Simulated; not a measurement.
# SiO2 (P3_221): H_O, q = 0, part 2 of 2

One charge state (0) of a hydrogen on a lattice site in SiO2 (P3_221), run in a cell of 72 host atoms with 1 O taken out and 1 H put in.

Plane-wave PAW DFT, PBEsol; relaxation and single points of a defect supercell.

So far: The starting structure; Relaxing the atoms, PBEsol.

## 3. Levels and charges at this geometry

Level of this step: plane-wave PAW DFT, PBEsol; single point of a neutral defect supercell on the structure relaxed with PBEsol; PAW set soft_1.

Defect states can disperse in a cell of this size, so the energy is taken again at a 2×2×2 shifted mesh, on the relaxed structure. This run also reports how far each state near the gap is spread, and the spin density at the nuclei.

The sampling is now a 2×2×2 shifted mesh.

Input file q0_M1.point/input.yaml:

```yaml
crystal:
  checkpoint: "../q0_M1.relax.run"
  host: checkpoint
basis:
  ecutwfc: 420
  xc_grid: 2
hamiltonian:
  xc: pbesol
  pseudopotentials: { kind: paw, paw: { folder: soft_1 }, xc_functional: pbe }
kpoints:
  mp_grid: { grid: [2, 2, 2], shift: [0.5, 0.5, 0.5] }
magnetization:
  spin_polarized: true
  initial_magnetization: 1
  spin_locking: { lock_magnetization: hard }
scf:
  occupations: { method: fermi_dirac, width: 0.01 }
  max_iter: 60
output:
  forces: true
  eigenvalues: true
  charged_corrections:
    epsilon: [2.49, 2.49, 2.52]
    static_epsilon: [4.63, 4.63, 4.85]
    defect_position: [0.293754, 0.427321, 0.440657]
  eigenstates: { localisation: true }
  populations: true
  efg: {}
checkpoint:
  read: "../q0_M1.relax.run"
  write: "../q0_M1.point.run"
  compress: false
  write_wavefunctions: false
  write_every: 100000
```

The run is started by

```sh
$ dft run input.yaml --threads 4 --pin off --max-ram 7536MiB --backend cpu --events-out ev --progress --plain --runs-dir out
```

Numbers of over 12 decimals in the logs are rounded to 6 here.

What it wrote:

```text
[...]
crystal.checkpoint: the structure is that of <dir>, a `relax` run, at its step 8: its result, under pbesol at a charge of 0 e; 72 atoms read, 0 with a starting moment; crystal.structure_sha256 for this input is
[...]
Crystal: 72 atoms, lattice volume = 923.038 Å³
Basis set: ecut = 420 eV, 18049 PW (Γ), exchange–correlation on 144×144×150 points (8 copies of the dense FFT grid, shifted against one another)
Bands: 262, of which v1, the nominal top of the filled ones, is band 190 counted from 1 (189 counted from 0)
Symmetry: 1 space group operations
[...]
k-points: 4 of 8 (time reversal used)
[...]
Stability of the state it starts from, as read at its close in the collinear treatment: not read negative (Ritz values of 1 − χ₀K, real part plus size of imaginary part, from 0.98 to 1.4, by its mixing steps under no symmetry); [...]
Starting moments: Σ|m| = 1 μB on 72 of 72 sites; this step starts from the density that it was given
[...]
iter 1 solved again at ethr=1.02e-7 eV; its pass at ethr=3.10e-3 eV (dr2=3.88e-4 eV) is discarded
[...]
SCF iter   5: F=-41369.595255 eV  HF=-41369.595255 eV  |F-HF|=2.42e-9  |Δ(HF+E_count)|=   2.79e-8  Δρ=6.10e-7 (↑6.10e-7 ↓5.64e-7)  dr2=1.07e-8  dr2_m=7.01e-11  M=1.000 μB ∫|m|=1.050 μB  ethr=2.63e-11  ⟨swp⟩=4.1  Hψ=5650  notcnv=0
SCF 1 converged in 5 iterations: F = -41369.595255 eV  dr2 = 1.07e-8
[...]
SCF converged after 5 iterations
Magnetization: 1.0000 μB (190.0000 up, 189.0000 down)
Absolute magnetization: 1.0518 μB (∫|ρ↑−ρ↓|, with the PAW one-centre terms)
[...]
Per-site moments (μB) at R_I (Å): [(0.00135292, 0.668967), (-1.4342441372179654e-6, 0.668726), (0.000748418, 0.668398), [... 69 left out ...]
Free energy (F): -41369.595255 eV
[...]
Internal energy: -41369.595255 eV  (E = F + TS)
E sigma→0 (E₀):  -41369.595255 eV
Fermi energy:    6.505328 (↑ 7.142376, ↓ 4.610648) eV
[...]
--- Forces (eV/Å), atoms counted from 1 ---
  atom   1  Si    -0.00385250    -0.00118480    -0.00015856
  atom   2  Si     0.00040606    -0.00348953    -0.00317387
  [... 1 atom left out ...]
  atom   4  O      0.00525030     0.01306937     0.01160751
  atom   5  H      0.00397779     0.00435576    -0.00270928
  [... 1 atom left out ...]
  atom   7  O     -0.00377088     0.00448913     0.00925304
  [... 3 atoms left out ...]
  atom  11  Si    -0.00817326    -0.02003959     0.00221625
  [... 3 atoms left out ...]
  atom  15  O      0.00428614    -0.00007274    -0.00743927
  [... 1 atom left out ...]
  atom  17  O     -0.00394665     0.00392502    -0.00748811
  [... 3 atoms left out ...]
  atom  21  Si    -0.00788670     0.00538993     0.00214255
  [... 3 atoms left out ...]
  atom  25  O     -0.01058980     0.00019048    -0.00275233
  [... 1 atom left out ...]
  atom  27  O      0.00407896    -0.00718658     0.00308234
  [... 8 atoms left out ...]
  atom  36  O      0.00921881     0.00283570    -0.00160143
  [... 36 atoms left out ...]
  max |Σ_I F_I| component: 6.48e-5 eV/Å
--- PAW observables at the nuclei: V_zz in 10²¹ V/m², potentials from the cell's mean, atoms counted from 1 ---
  [... 6 lines on atoms farther from the defect left out ...]
  atom   4  O  V_zz =    +9.078100   η = 0.1734   by run symmetry: allowed
            electrostatic potential = -618.704809 V   contact ρ = 2144.548522 e/Å³   contact ρ_s (e/Å³): all electrons +0.682412, valence +0.724188
  atom   5  H  V_zz =    +0.947510   η = 0.0478   by run symmetry: allowed
[...]
atom   7  O  V_zz =    +8.693550   η = 0.2178   by run symmetry: allowed
[...]
atom  11  Si V_zz =    -2.722059   η = 0.1298   by run symmetry: allowed
[...]
atom  15  O  V_zz =    +8.744208   η = 0.3046   by run symmetry: allowed
[...]
atom  17  O  V_zz =    +8.865967   η = 0.2311   by run symmetry: allowed
[...]
atom  21  Si V_zz =    -1.753539   η = 0.3729   by run symmetry: allowed
[...]
atom  25  O  V_zz =    +8.178007   η = 0.3854   by run symmetry: allowed
[...]
atom  27  O  V_zz =    +8.517598   η = 0.2145   by run symmetry: allowed
[...]
atom  36  O  V_zz =    +9.213565   η = 0.2414   by run symmetry: allowed
[...]
--- Band table (eV; the first three rows and the last of 8) ---
[...]
[... further k-points left out ...]
--- Löwdin populations: 72 sites ---
  site symbol       q [e]    m [muB]
     0     Si      2.3056     0.0102
     1     Si      2.2963     0.0004
  [... 1 atom left out ...]
     3      O      6.7275     0.0315
     4      H      1.1145    -0.0230
  [... 1 atom left out ...]
     6      O      6.7355     0.0078
  [... 3 atoms left out ...]
    10     Si      2.5667     0.1870
  [... 3 atoms left out ...]
    14      O      6.7330     0.0212
  [... 1 atom left out ...]
    16      O      6.7378     0.0187
  [... 3 atoms left out ...]
    20     Si      2.6840     0.5371
  [... 3 atoms left out ...]
    24      O      6.7240     0.0610
  [... 1 atom left out ...]
    26      O      6.7302     0.0454
  [... 8 atoms left out ...]
    35      O      6.7441     0.0001
  [... 36 atoms left out ...]
  spilling = 0.013899 (of n_electrons = 379.000000)
```

It took 2.6 min on 4 threads of Arm Neoverse V1, shared host; peak memory 4.7 GiB.

The column dr2 measures how far the density is from self-consistency, as an energy; F and HF (Harris–Foulkes) agree once it is small.

Under PBEsol at a 2×2×2 shifted mesh the largest force component on this structure is 0.02 eV/Å.

States next to the filling edge at the first k-point, on the run's own zero (eigenstates.tsv). The participation number counts the atoms that a state is spread over, of 72; bands count from 0.

```
spin  band  energy (eV)  occupation  participation  largest share on  share
down   183        2.012        1.00           33.4               O52   0.07
down   184        2.043        1.00           34.2               O60   0.06
down   185        2.075        1.00           36.4               O34   0.06
down   186        2.083        1.00           36.3               O14   0.05
down   187        2.110        1.00           34.5               O50   0.06
down   188        2.139        1.00           41.7               O68   0.04
down   189        7.097        0.00            5.8              Si21   0.32
down   190        8.714        0.00           66.5                H5   0.03
down   191        9.283        0.00           44.6                H5   0.08
down   192        9.483        0.00           63.6               O49   0.03
down   193        9.659        0.00           51.2               O68   0.04
  up   184        2.037        1.00           33.4               O60   0.07
  up   185        2.066        1.00           37.2               O16   0.05
  up   186        2.076        1.00           35.4               O14   0.06
  up   187        2.107        1.00           33.6               O50   0.06
  up   188        2.131        1.00           40.8               O68   0.04
  up   189        5.929        1.00            5.6              Si21   0.32
  up   190        8.675        0.00           63.3                H5   0.04
  up   191        9.168        0.00           27.3                H5   0.13
  up   192        9.427        0.00           53.7                H5   0.06
  up   193        9.591        0.00           43.6                H5   0.07
  up   194        9.736        0.00           46.7                H5   0.06
```

Under PBEsol at the first k-point of a 2×2×2 shifted mesh, the highest filled state is spin up, spread over 6 of 72 atoms, and the lowest empty one, 1.17 eV above it, is spin down, spread over 6 of 72 atoms.

Valence electrons by atom (Löwdin), nearest atoms first, with the excess over far atoms of the same element, which can also hold differences between inequivalent host sites (the log counts sites from 0):

```
atom  distance from the centre (Å)  electrons  excess
  H5                          0.20      1.114       -
Si11                          1.73      2.567   0.269
Si21                          1.79      2.684   0.387
  O7                          2.60      6.735  -0.005
  O4                          2.73      6.728  -0.013
 O17                          2.78      6.738  -0.003
 O15                          2.79      6.733  -0.008
 O27                          2.81      6.730  -0.011
```

The largest moments in the atoms' spheres: Si21 0.09, O25 0.05, O27 0.04, Si11 0.04, O4 0.03, H5 0.03 μB.

Contact couplings A = (2/3) μ0 ge μB gN μN ρs / (2S h), for each element's most abundant magnetic isotope:

```csv
atom,isotope,distance from the centre (Å),contact spin density (e/Å³),A (MHz)
Si21,29Si,1.79,8.77,-1154.8
Si11,29Si,1.73,3.99,-526.1
O27,17O,2.81,0.874,-78.5
O4,17O,2.73,0.682,-61.3
O25,17O,2.88,0.680,-61.1
O17,17O,2.78,0.505,-45.3
H5,1H,0.20,-0.0462,-30.6
O7,17O,2.60,0.243,-21.8
O15,17O,2.79,0.242,-21.7
Si46,29Si,4.33,0.125,-16.5
```

From the caveats of place-levels on the PBEsol run of this state at a 2×2×2 shifted mesh, each cut to its opening words:

- charge 0 (1 μB): its displacements don't fall off away from the defect: farther atoms stand 0.026 Å off the host's places
- charge 0 (1 μB): flagged: stability check not made

## 4. Outcome

```
charge                                                                 : 0
total moment                                                           : 1.00 μB, locked in the input
energy gained in the first finished relaxation of this state as set up : 3.36 eV, from the randomly displaced start
largest displacement from the ideal sites                              : 0.25 Å
neighbours of H5                                                       : Si 1.55, Si 1.97, O 2.51, O 2.60, O 2.62, O 2.84 Å
move of H5 off its site                                                : 0.21 Å
highest filled state at the first k-point                              : spin up, spread over 6 of 72 atoms
lowest empty state at the first k-point                                : 1.17 eV above it, spin down, spread over 6 of 72 atoms
largest contact hyperfine coupling                                     : -1155 MHz (29Si, Si21)
```

**Reading.** At charge 0 the cell relaxes by 3.36 eV from its start (a figure that depends in part on that start) in its first finished relaxation; after the last one (PBEsol) atoms stand up to 0.25 Å from the ideal sites; at the first k-point the highest filled state is spread over 6 of 72 atoms and the lowest empty one lies 1.17 eV above it. place-levels (PBEsol) holds charge 0 at 1 μB, and puts (+1/0) at 3.71 eV and (0/−1) at 3.78 eV above the valence top, with a gap of 5.72 eV. The energy fell by 3.360 eV from the randomly displaced start; against the sites as typed, O25 ends farthest off, by 0.25 Å, once the mean shift is taken out. What this leaves open: PBEsol makes the gap too small and tends to spread out bound carriers.

[Logs are printed without paths, hosts, clocks, repeated set-up lines and the standing remarks that a program may print on its own settings, such as how far it seeks lower states.]

[Hosts, paths, dates, database ids (printed as entryN), source tags and the programs' standing remarks are cut or masked in the printed files.]

[A defect's name tells the site on which it was built; relaxed atoms can leave that site.]

[For some hosts the program warned that the k-mesh of the response run may be too coarse for force constants and the static dielectric constant; such warnings are not shown here.]
